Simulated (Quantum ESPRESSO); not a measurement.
# AlN (P6_3mc): modes at Γ and the response to a field, part 3 of 3

Which modes does AlN (P6_3mc) have at the zone centre?

Quantum ESPRESSO 7.5; DFT LDA, scalar-relativistic, plane waves, PseudoDojo norm-conserving pseudopotentials.

So far. Step 5 (Linear response at Γ): The acoustic modes at Γ come out as far as 0.9 cm⁻¹ from zero, where they should vanish, a small numerical error; the Born charges miss their sum rule by 0.0026 e, which is good. Step 6 (Modes with the sum rule): The rule moves no optical mode by more than 0.1 cm⁻¹. The relaxed cell has a = 3.082, c = 4.933 Å (conventional setting).

The database entry behind the starting cell differs from later determinations by our own check (inner coordinate u about 0.002 short), so it need not match the best structure at ambient conditions.

**7. Modes along a direction of q (1 0 0)**

A longitudinal polar mode sets up a macroscopic field that stiffens it; the term hangs on the direction from which q goes to zero.

dynmat.in

```
 &input
    fildyn='g.dyn',
    asr='crystal',
    fileig='dynmat.eig',
    q(1)=1.0,
    q(2)=0.0,
    q(3)=0.0,
 /
```

On the command line:

```bash
> dynmat.x -in dynmat.in > dynmat.out
```

The program printed:

```text
[banner, memory and clock lines left out]
Program DYNMAT v.7.5

     Reading Dynamical Matrix from file g.dyn
     ...Force constants read
     ...epsilon and Z* read
     Acoustic Sum Rule: || Z*(ASR) - Z*(orig)|| =    1.318078E-03
     Acoustic Sum Rule: ||dyn(ASR) - dyn(orig)||=    4.028632E-06

     Polarizability (A^3 units)
     multiply by 0.467386 for Clausius-Mossotti correction
        10.809068   -0.000000    0.000000
         0.000000   10.809068   -0.000000
         0.000000    0.000000   11.503492

     IR activities are in (D/A)^2/amu units

# mode   [cm-1]    [THz]      IR
    1      0.00    0.0000    0.0000
    2      0.00    0.0000    0.0000
    3      0.00    0.0000    0.0000
    4    241.58    7.2424    0.0000
    5    241.58    7.2424    0.0000
    6    554.86   16.6344    0.0000
    7    625.38   18.7485   35.6677
    8    672.86   20.1719    0.0000
    9    672.86   20.1719    0.0000
   10    683.54   20.4919   31.4871
   11    735.89   22.0616    0.0000
   12    920.81   27.6052   31.4871

[end of the log left out, with the tail of the file of modes that dynmat.x writes under the same name]
```

Wall time 0.45 s (1 thread of Arm Neoverse V1, shared host).

Read from the output:

```yaml
highest_mode_moved_by_the_lo_to_term: 920.8 cm⁻¹
```

Zone-centre frequencies as printed; negative means imaginary. Modes:

| mode | frequency (cm⁻¹) |
| --- | --- |
| 1 | 0 |
| 2 | 0 |
| 3 | 0 |
| 4 | 241.6 |
| 5 | 241.6 |
| 6 | 554.9 |
| 7 | 625.4 |
| 8 | 672.9 |
| 9 | 672.9 |
| 10 | 683.5 |
| 11 | 735.9 |
| 12 | 920.8 |

The field moves one mode, from 684 to 921 cm⁻¹; the others stay.

**8. The LO-TO splitting (0 0 1)**

dynmat.in

```
 &input
    fildyn='g.dyn',
    asr='crystal',
    fileig='dynmat.eig',
    q(1)=0.0,
    q(2)=0.0,
    q(3)=1.0,
 /
```

On the command line:

```bash
> dynmat.x -in dynmat.in > dynmat.out
```

The program printed:

```text
[banner, memory and clock lines left out]
Program DYNMAT v.7.5

     Reading Dynamical Matrix from file g.dyn
     ...Force constants read
     ...epsilon and Z* read
     Acoustic Sum Rule: || Z*(ASR) - Z*(orig)|| =    1.318078E-03
     Acoustic Sum Rule: ||dyn(ASR) - dyn(orig)||=    4.028632E-06

     Polarizability (A^3 units)
     multiply by 0.467386 for Clausius-Mossotti correction
        10.809068   -0.000000    0.000000
         0.000000   10.809068   -0.000000
         0.000000    0.000000   11.503492

     IR activities are in (D/A)^2/amu units

# mode   [cm-1]    [THz]      IR
    1     -0.00   -0.0000    0.0000
    2      0.00    0.0000    0.0000
    3      0.00    0.0000    0.0000
    4    241.58    7.2424    0.0000
    5    241.58    7.2424    0.0000
    6    554.86   16.6344    0.0000
    7    672.86   20.1719    0.0000
    8    672.86   20.1719    0.0000
    9    683.54   20.4919   31.4871
   10    683.54   20.4919   31.4871
   11    735.89   22.0616    0.0000
   12    895.54   26.8476   35.6677

[end of the log left out, with the tail of the file of modes that dynmat.x writes under the same name]
```

It took 0.45 s on 1 thread.

Read from the output:

| Property | Result |
| --- | --- |
| highest mode moved by the LO-TO term | 895.5 cm⁻¹ |

Zone-centre frequencies as printed; negative means imaginary. Modes:

| mode | frequency (cm⁻¹) |
| --- | --- |
| 1 | 0 |
| 2 | 0 |
| 3 | 0 |
| 4 | 241.6 |
| 5 | 241.6 |
| 6 | 554.9 |
| 7 | 672.9 |
| 8 | 672.9 |
| 9 | 683.5 |
| 10 | 683.5 |
| 11 | 735.9 |
| 12 | 895.5 |

The field moves one mode, from 625 to 896 cm⁻¹; the others stay.

**9. Modes along a direction of q (1 1 1)**

dynmat.in

```
 &input
    fildyn='g.dyn',
    asr='crystal',
    fileig='dynmat.eig',
    q(1)=1.0,
    q(2)=1.0,
    q(3)=1.0,
 /
```

On the command line:

```bash
> dynmat.x -in dynmat.in > dynmat.out
```

The program printed:

```text
[banners, grids, parts of the stress and lines that vanish by symmetry left out]
[banner, memory and clock lines left out]
Program DYNMAT v.7.5

     Reading Dynamical Matrix from file g.dyn
     ...Force constants read
     ...epsilon and Z* read
     Acoustic Sum Rule: || Z*(ASR) - Z*(orig)|| =    1.318078E-03
     Acoustic Sum Rule: ||dyn(ASR) - dyn(orig)||=    4.028632E-06

     Polarizability (A^3 units)
     multiply by 0.467386 for Clausius-Mossotti correction
        10.809068   -0.000000    0.000000
         0.000000   10.809068   -0.000000
         0.000000    0.000000   11.503492

     IR activities are in (D/A)^2/amu units

# mode   [cm-1]    [THz]      IR
    1     -0.00   -0.0000    0.0000
    2      0.00    0.0000    0.0000
[...]
11    735.89   22.0616    0.0000
   12    913.23   27.3780   32.6566

[end of the log left out, with the tail of the file of modes that dynmat.x writes under the same name]
```

It took 0.45 s on 1 thread.

Read from the output:

* highest mode moved by the LO-TO term: 913.2 cm⁻¹

Zone-centre frequencies as printed; negative means imaginary. Modes:

| mode | frequency (cm⁻¹) |
| --- | --- |
| 1 | 0 |
| 2 | 0 |
| 3 | 0 |
| 4 | 241.6 |
| 5 | 241.6 |
| 6 | 554.9 |
| 7 | 644.5 |
| 8 | 672.9 |
| 9 | 672.9 |
| 10 | 683.5 |
| 11 | 735.9 |
| 12 | 913.2 |

The field moves 2 modes; the highest of them now lies at 913 cm⁻¹, where the highest that moved away lay at 684.

**10. What came out**

* space group after relaxation: P6_3mc
* volume per atom: 10.1 Å³
* gap on the k-mesh: 4.49 eV
* highest optical zone-centre mode (no LO-TO term): 735.9 cm⁻¹
* lowest optical zone-centre mode: 241.6 cm⁻¹
* highest mode moved by the LO-TO term: 920.8 cm⁻¹
* mean high-frequency dielectric constant: 4.42
* largest Born charge in size (third of the trace): 2.56 e
* mean static dielectric constant: 8.38
* imaginary optical modes at the zone centre (no q mesh in this session): none

At the LDA level the optical modes of AlN (P6_3mc) at the zone centre (no LO-TO term) run from 242 to 736 cm⁻¹. Along the directions run, the highest mode that the macroscopic field moves lies at 921 cm⁻¹. Lattice motion raises the mean dielectric constant from 4.419 to 8.377. The Born charge of N is -2.562 e against a formal charge of -3, somewhat under it. Of the 9 optical modes, 4 are Raman active alone, 2 are silent and 3 are both infrared and Raman active. Left out of this account: PBE with PseudoDojo NC, since it is gradient-corrected and no frozen-mode check or second program bears its response out. What is said of the levels holds for those shown. These are harmonic frequencies at zero temperature: anharmonic shifts and linewidths and thermal expansion are left out.

Computed beside measured:

| quantity | measured | LDA PseudoDojo norm-conserving, Quantum ESPRESSO |
| --- | --- | --- |
| lattice constant a (Å) | 3.111 | 3.082 (-0.9 %) |
| Raman mode, E2(low) (cm⁻¹) | 247.6 | 242 (-2.4 %) |
| Raman mode, A1(TO) (cm⁻¹) | 610.4 | 625 (+2.5 %) |
| Raman mode, E2(high) (cm⁻¹) | 656.1 | 673 (+2.6 %) |
| Raman mode, E1(TO) (cm⁻¹) | 669.1 | 684 (+2.2 %) |

Measured values from arxiv:1112.6088 (2011) and pmc:10004678 (2023).

How well it matches: Measured modes were matched to the nearest mode of that symmetry; at LDA PseudoDojo norm-conserving, Quantum ESPRESSO, 4 of them have a partner, and the computed frequencies miss them by 2.4 % on average (mean signed +1.2 %), which is good agreement. The lattice constant a is off by -0.9 %: fair agreement. The grades are ours: good and fair within 0.7 and 1.5 % for the lattice constant a and 3 and 7 % for the Raman mode. Zero-point motion and thermal expansion (measured at up to 300 K) are not in the computed lattice constants and Raman mode.

[Host names and launcher messages were left out of these logs when they were recorded.]

[Logs are printed without paths, hosts, clocks, repeated set-up lines and the standing remarks that a program may print on its own settings, such as how far it seeks lower states.]

[Hosts, paths, dates, database ids (printed as entryN), source tags and the programs' standing remarks are cut or masked in the printed files.]
